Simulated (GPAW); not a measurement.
# Angle-resolved view of bilayer GeS, part 4 of 4

Wanted: the bands by layer, the work function or ionisation potential, and valence spectra of bilayer GeS.

GPAW 26.7.0; DFT, PBEsol, PAW datasets of GPAW, plane waves, scalar-relativistic.

So far, gap on the k-mesh (eV): step 3 (relaxation) 1.37.

### Step 4. Bands by layer (continued)

Peaks of A(k,E) at the labelled points: for each region the eleven nearest the zero at most, each over 6 % of that point's highest, and the highest may be left out; weight and spread sum the levels within three half widths or 0.3 eV, so near peaks share levels. Peaks of the spectral function, the first 40 of 96 rows:

| point | weight on | E (eV) | A (1/eV) | weight near the peak | rms spread of levels (eV) |
| --- | --- | --- | --- | --- | --- |
| X | total | -3.61 | 3.981 | 4 | 0.218 |
| X | total | -3.21 | 4.245 | 4 | 0.218 |
| X | total | -2.59 | 4.304 | 4 | 0.223 |
| X | total | -2.15 | 4.212 | 4 | 0.223 |
| X | total | -1.31 | 4.697 | 4 | 0.142 |
| X | total | -1.11 | 4.617 | 4 | 0.142 |
| X | total | 1.75 | 5.728 | 4 | 0.091 |
| X | total | 2.39 | 4.403 | 6 | 0.405 |
| X | total | 2.79 | 4.1 | 4 | 0.217 |
| X | top | -3.61 | 1.494 | 1.498 | 0.218 |
| X | top | -3.21 | 1.589 | 1.498 | 0.218 |
| X | top | -2.59 | 1.618 | 1.576 | 0.223 |
| X | top | -2.15 | 1.694 | 1.576 | 0.223 |
| X | top | -1.09 | 1.843 | 1.402 | 0.134 |
| X | top | 1.75 | 2.151 | 1.504 | 0.091 |
| X | top | 2.39 | 1.572 | 2.234 | 0.411 |
| X | top | 2.79 | 1.531 | 1.452 | 0.216 |
| X | middle | -3.61 | 0.994 | 1.003 | 0.218 |
| X | middle | -3.21 | 1.067 | 1.003 | 0.218 |
| X | middle | -2.59 | 1.069 | 0.847 | 0.218 |
| X | middle | -2.17 | 0.824 | 0.847 | 0.218 |
| X | middle | -1.35 | 1.835 | 1.197 | 0.091 |
| X | middle | 1.71 | 1.437 | 0.992 | 0.091 |
| X | middle | 2.39 | 1.259 | 1.532 | 0.384 |
| X | middle | 2.79 | 1.039 | 1.097 | 0.215 |
| Γ | total | -4.25 | 2.351 | 2 | 0.263 |
| Γ | total | -3.69 | 2.827 | 4 | 0.376 |
| Γ | total | -3.33 | 4.296 | 4 | 0.241 |
| Γ | total | -1.91 | 4.001 | 4 | 0.195 |
| Γ | total | -1.57 | 4.106 | 4 | 0.195 |
| Γ | total | -0.51 | 2.071 | 2 | 0.257 |
| Γ | total | -0.01 | 1.997 | 2 | 0.257 |
| Γ | total | 1.53 | 1.861 | 1 | 0 |
| Γ | total | 2.77 | 3.88 | 3 | 0.134 |
| Γ | total | 3.51 | 3.262 | 3 | 0.286 |
| Γ | top | -4.25 | 0.864 | 0.772 | 0.263 |
| Γ | top | -3.69 | 1.121 | 1.549 | 0.37 |
| Γ | top | -3.33 | 1.686 | 1.606 | 0.245 |
| Γ | top | -1.91 | 1.559 | 1.529 | 0.195 |
| Γ | top | -1.57 | 1.538 | 1.529 | 0.195 |

The planar mean, electrostatic potential oscillates, so the rows of the table below give means over windows of 1 Å about each position, cut where the curve ends. Its maxima inside the range that stand out by 2 % of the span (Å: eV): 8.9: 1.72, 11.5: 2.73, 14.0: 1.72. Its minima: 7.8: -19.3, 10.0: -18.9, 12.9: -18.9, 15.1: -19.3.

From the valence-band maximum. The planar mean, electrostatic potential by z; means over each step:

| z (Å) | planar mean, electrostatic potential (eV) |
| --- | --- |
| 0 | 4.94 |
| 1 | 4.94 |
| 2 | 4.94 |
| 3 | 4.94 |
| 4 | 4.94 |
| 5 | 4.91 |
| 6 | 4.45 |
| 7 | -2.79 |
| 8 | -12.6 |
| 9 | 0.0703 |
| 10 | -14.0 |
| 11 | -0.978 |
| 12 | -2.05 |
| 13 | -13.4 |
| 14 | 0.181 |
| 15 | -13.5 |
| 16 | -1.48 |
| 17 | 4.55 |
| 18 | 4.92 |
| 19 | 4.94 |
| 20 | 4.94 |
| 21 | 4.94 |
| 22 | 4.94 |

The DOS has structure finer than the step of the table below, so its rows give means over 0.5 eV, whole bins alone (the curve runs from -15.7 to 3.26 eV). Peaks (eV: height): -12.44: 7.69, -7.84: 6.38, -3.74: 7.29, -2.64: 6.66, -2.14: 7.20, -1.14: 6.09, 2.66: 7.37.

Table of DOS by E, zero at the valence-band maximum; means over each step:

| E (eV) | DOS (states/eV/cell) |
| --- | --- |
| -15.0 | 3.6e-4 |
| -14.5 | 0.565 |
| -14.0 | 2.01 |
| -13.5 | 2.38 |
| -13.0 | 3.71 |
| -12.5 | 6.59 |
| -12.0 | 0.749 |
| -11.5 | 0 |
| -11.0 | 0 |
| -10.5 | 0 |
| -10.0 | 0 |
| -9.5 | 0 |
| -9.0 | 0.228 |
| -8.5 | 3.29 |
| -8.0 | 4.49 |
| -7.5 | 3.81 |
| -7.0 | 1.30 |
| -6.5 | 1.27 |
| -6.0 | 0.885 |
| -5.5 | 0.762 |
| -5.0 | 2.54 |
| -4.5 | 3.89 |
| -4.0 | 4.75 |
| -3.5 | 5.41 |
| -3.0 | 4.87 |
| -2.5 | 5.80 |
| -2.0 | 5.36 |
| -1.5 | 4.03 |
| -1.0 | 5.45 |
| -0.5 | 4.65 |
| 0.0 | 1.22 |
| 0.5 | 0.00202 |
| 1.0 | 0.0129 |
| 1.5 | 1.72 |
| 2.0 | 3.76 |
| 2.5 | 5.57 |
| 3.0 | 5.16 |

Electrostatic potential energy averaged over the atom's compensation charge by atom:

| atom | electrostatic potential energy averaged over the atom's compensation charge (eV) |
| --- | --- |
| Ge1 | -114 |
| S2 | -187 |
| S3 | -187 |
| Ge4 | -114 |
| Ge5 | -114 |
| S6 | -187 |
| S7 | -187 |
| Ge8 | -114 |

States with weight above 0.08 nearest the zero at X of the zone, within the window kept, -7.4 to 3.6 eV (levels that the program groups as degenerate share a row):

| E (eV) | weight, total | weight, top | weight, middle |
| --- | --- | --- | --- |
| -3.64 | 2.00 | 0.75 | 0.50 |
| -3.20 | 2.00 | 0.75 | 0.51 |
| -2.60 | 2.00 | 0.74 | 0.52 |
| -2.15 | 2.00 | 0.83 | 0.33 |
| -1.36 | 2.00 | 0.47 | 1.06 |
| -1.07 | 2.00 | 0.93 | 0.14 |
| 1.64 | 2.00 | 0.72 | 0.56 |
| 1.82 | 2.00 | 0.78 | 0.43 |
| 2.38 | 2.00 | 0.70 | 0.61 |
| 2.81 | 2.00 | 0.75 | 0.49 |

States with weight above 0.08 nearest the zero at Γ of the zone, within the window kept, -7.4 to 3.6 eV (levels that the program groups as degenerate share a row):

| E (eV) | weight, total | weight, top | weight, middle |
| --- | --- | --- | --- |
| -1.98 | 1.00 | 0.39 | 0.23 |
| -1.90 | 1.00 | 0.40 | 0.19 |
| -1.56 | 1.00 | 0.38 | 0.24 |
| -1.54 | 1.00 | 0.36 | 0.28 |
| -0.51 | 1.00 | 0.34 | 0.32 |
| 0.00 | 1.00 | 0.31 | 0.38 |
| 1.51 | 1.00 | 0.41 | 0.19 |
| 2.54 | 1.00 | 0.34 | 0.32 |
| 2.73 | 1.00 | 0.38 | 0.23 |
| 2.87 | 1.00 | 0.42 | 0.15 |

States with weight above 0.08 nearest the zero at Y of the zone, within the window kept, -7.4 to 3.6 eV (levels that the program groups as degenerate share a row):

| E (eV) | weight, total | weight, top | weight, middle |
| --- | --- | --- | --- |
| -2.14 | 1.00 | 0.41 | 0.17 |
| -2.11 | 1.00 | 0.49 | 0.01 |
| -2.10 | 1.00 | 0.50 | 0.01 |
| -2.08 | 1.00 | 0.31 | 0.38 |
| -2.02 | 1.00 | 0.34 | 0.33 |
| -0.76 | 1.00 | 0.36 | 0.29 |
| -0.50 | 1.00 | 0.39 | 0.22 |
| -0.39 | 1.00 | 0.43 | 0.14 |
| -0.03 | 1.00 | 0.37 | 0.25 |
| 1.69 | 1.00 | 0.28 | 0.44 |

States with weight above 0.08 nearest the zero at S of the zone, within the window kept, -7.4 to 3.6 eV (levels that the program groups as degenerate share a row):

| E (eV) | weight, total | weight, top | weight, middle |
| --- | --- | --- | --- |
| -5.01 | 2.00 | 0.66 | 0.69 |
| -4.63 | 2.00 | 0.75 | 0.49 |
| -4.01 | 2.00 | 0.79 | 0.42 |
| -3.72 | 2.00 | 0.80 | 0.40 |
| -1.69 | 2.00 | 0.70 | 0.60 |
| -1.22 | 2.00 | 0.68 | 0.64 |
| 3.30 | 2.00 | 0.79 | 0.41 |
| 3.35 | 2.00 | 0.68 | 0.63 |

The largest force component on a free atom is 0.020 eV/Å, so the atoms are at rest for these settings too.

### Step 5. Results

```yaml
ionisation_potential: 4.94 eV
electron_affinity_kohn_sham: 3.60 eV
```

What this shows: The valence top of bilayer GeS lies 4.94 eV below the vacuum and the lowest empty level 3.60 eV. The gap on the path is indirect, from a point between Γ and Y to a point between X and Γ. The scalar-relativistic gap is 0.29 eV wider than in the crystal as given, the usual direction, since the bands that disperse along the stacking narrow in few sheets; relaxation of the sheet may add to it. The in-plane lattice is the parent's, not this functional's own, and band edges are sensitive to such strain. Where the k-mesh misses a band edge that the path finds, ionisation potential and affinity are moved to the path's edges (step: bands). The affinity uses the Kohn–Sham gap, which is too small, so the true affinity is lower and the true ionisation potential usually higher.

Run times and hardware (GPAW, PBEsol, GeS, 8 atoms, cutoff 420 eV), all on 4 MPI ranks of Intel Xeon Platinum 8488C (Sapphire Rapids), shared host:

| run | k-mesh | dense mesh | wall time |
| --- | --- | --- | --- |
| SCF and bands | 4×8×6 | 4×10×8 | 73 s |
| relaxation | 6×6×1 | – | 4.3 min |
| SCF and bands | 8×6×1 | – | 2.2 min |

[Logs are printed without paths, hosts, clocks, repeated set-up lines and the standing remarks that a program may print on its own settings, such as how far it seeks lower states.]

[Hosts, paths, dates, database ids (printed as entryN), source tags and the programs' standing remarks are cut or masked in the printed files.]

[Maps of the electrostatic potential energy from the unnamed code leave out the sawtooth potential of an applied field or a dipole correction, so their vacuum need not be flat; work functions include it.]
